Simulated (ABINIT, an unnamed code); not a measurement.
## Osmium: heat capacity C_V against temperature, fitted and tested on a withheld row

System: Osmium, 2 Os in the cell, space group P6_3/mmc. Cell as run: a = 2.751, b = 2.751, c = 4.352 Å, angles 90.0, 90.0, 120.0°, 2 atoms.

Method: DFT PBE, scalar-relativistic, plane waves, PseudoDojo norm-conserving pseudopotentials (ABINIT 10.8.3). Settings shared by all rows: cutoff 33 Ha, 12×12×6 k-mesh, nonlocal form Legendre, Gaussian occupations, smearing width 0.01 Ha, 3×3×2 q-mesh, DOS mesh 19×19×10. The base run prints -0.69 GPa, mostly the error of a finite basis; the relaxation, with a smoothed and higher cutoff, had brought the cell to rest. These are harmonic frequencies at zero temperature: anharmonic shifts and linewidths and thermal expansion are left out. Spin-orbit coupling is left out, which can matter for the heavy elements here. Electron-phonon sums were run after this but are left out, since no second program bore their λ out within 30 %; a λ that a log prints is not taken as a result. The q mesh stands for a supercell only 8.3 Å across, so branches between the solved wavevectors are rough. The cutoff lies under the value recommended for these files.

Harmonic thermodynamic functions per atom, summed over the density of states scaled to three modes an atom; melting is ignored.

Computed values, one withheld:

| temperature (K) | heat capacity C_V (J/mol-atom/K) |
| --- | --- |
| 0 | 0.00 |
| 50 | 6.02 |
| 100 | 16.23 |
| 200 | 22.25 |
| 300 | 23.69 |
| 400 | ? |
| 500 | 24.48 |
| 600 | 24.62 |
| 700 | 24.71 |
| 800 | 24.76 |
| 900 | 24.80 |
| 1000 | 24.83 |

**Question.** Fit the rows given and predict the heat capacity C_V at temperature = 400 K.

**Law.** At high temperature the harmonic heat capacity approaches 3R as C_V = 3R (1 − Θ²/20T² + b/T⁴), a parabola in 1/T², with Θ the second-moment Debye temperature. Only rows above 0.85 × 3R are used. In symbols, C_V = c0 + c1 w + c2 w², w = 10⁴/T², with heat capacity C_V in J/mol-atom/K.

**Fit.** Least squares on 8 rows gives c0 = 24.9445, c1 = -11.7171 and c2 = 3.7595.

| temperature (K) | w | computed | fit | computed − fit |
| --- | --- | --- | --- | --- |
| 200 | 0.25 | 22.25 | 22.250 | 0.000 |
| 300 | 0.11111 | 23.69 | 23.689 | 0.001 |
| 500 | 0.04 | 24.48 | 24.482 | -0.002 |
| 600 | 0.027778 | 24.62 | 24.622 | -0.002 |
| 700 | 0.020408 | 24.71 | 24.707 | 0.003 |
| 800 | 0.015625 | 24.76 | 24.762 | -0.002 |
| 900 | 0.012346 | 24.80 | 24.800 | 0.000 |
| 1000 | 0.01 | 24.83 | 24.828 | 0.002 |

The intercept, 24.94, stands against 3R = 24.94 J/(mol K). From the linear term, Θ = √(−20 × 10⁴ c1 / c0) = 307 K.

**Prediction.** At temperature = 400 K, w = 0.0625, so the law predicts 24.227 J/mol-atom/K. The computed value is 24.23 J/mol-atom/K, within one unit of its last digit of the prediction. The row lies between fitted rows, so this is an interpolation. The miss is of the size of the rounding of the printed values.

Measured cost of this study's runs, whether or not they are used above (ABINIT, PBE, Os, 2 atoms, k-mesh 12×12×6, cutoff 33 Ha), on shared hosts:

| run | q-mesh | hardware | wall time |
| --- | --- | --- | --- |
| single point | – | 16 MPI ranks of Arm Neoverse V2 | 9.2 s |
| phonons by linear response | 3×3×2 | 16 MPI ranks of Arm Neoverse V2 | 15 min |
| phonon density of states | 3×3×2 | 1 thread of Arm Neoverse V2 | 0.64 s |

Each time is that of one step. Some steps read the files of earlier runs, which need not all be listed here.

[Hosts, paths, dates, database ids (printed as entryN), source tags and the programs' standing remarks are cut or masked in the printed files.]
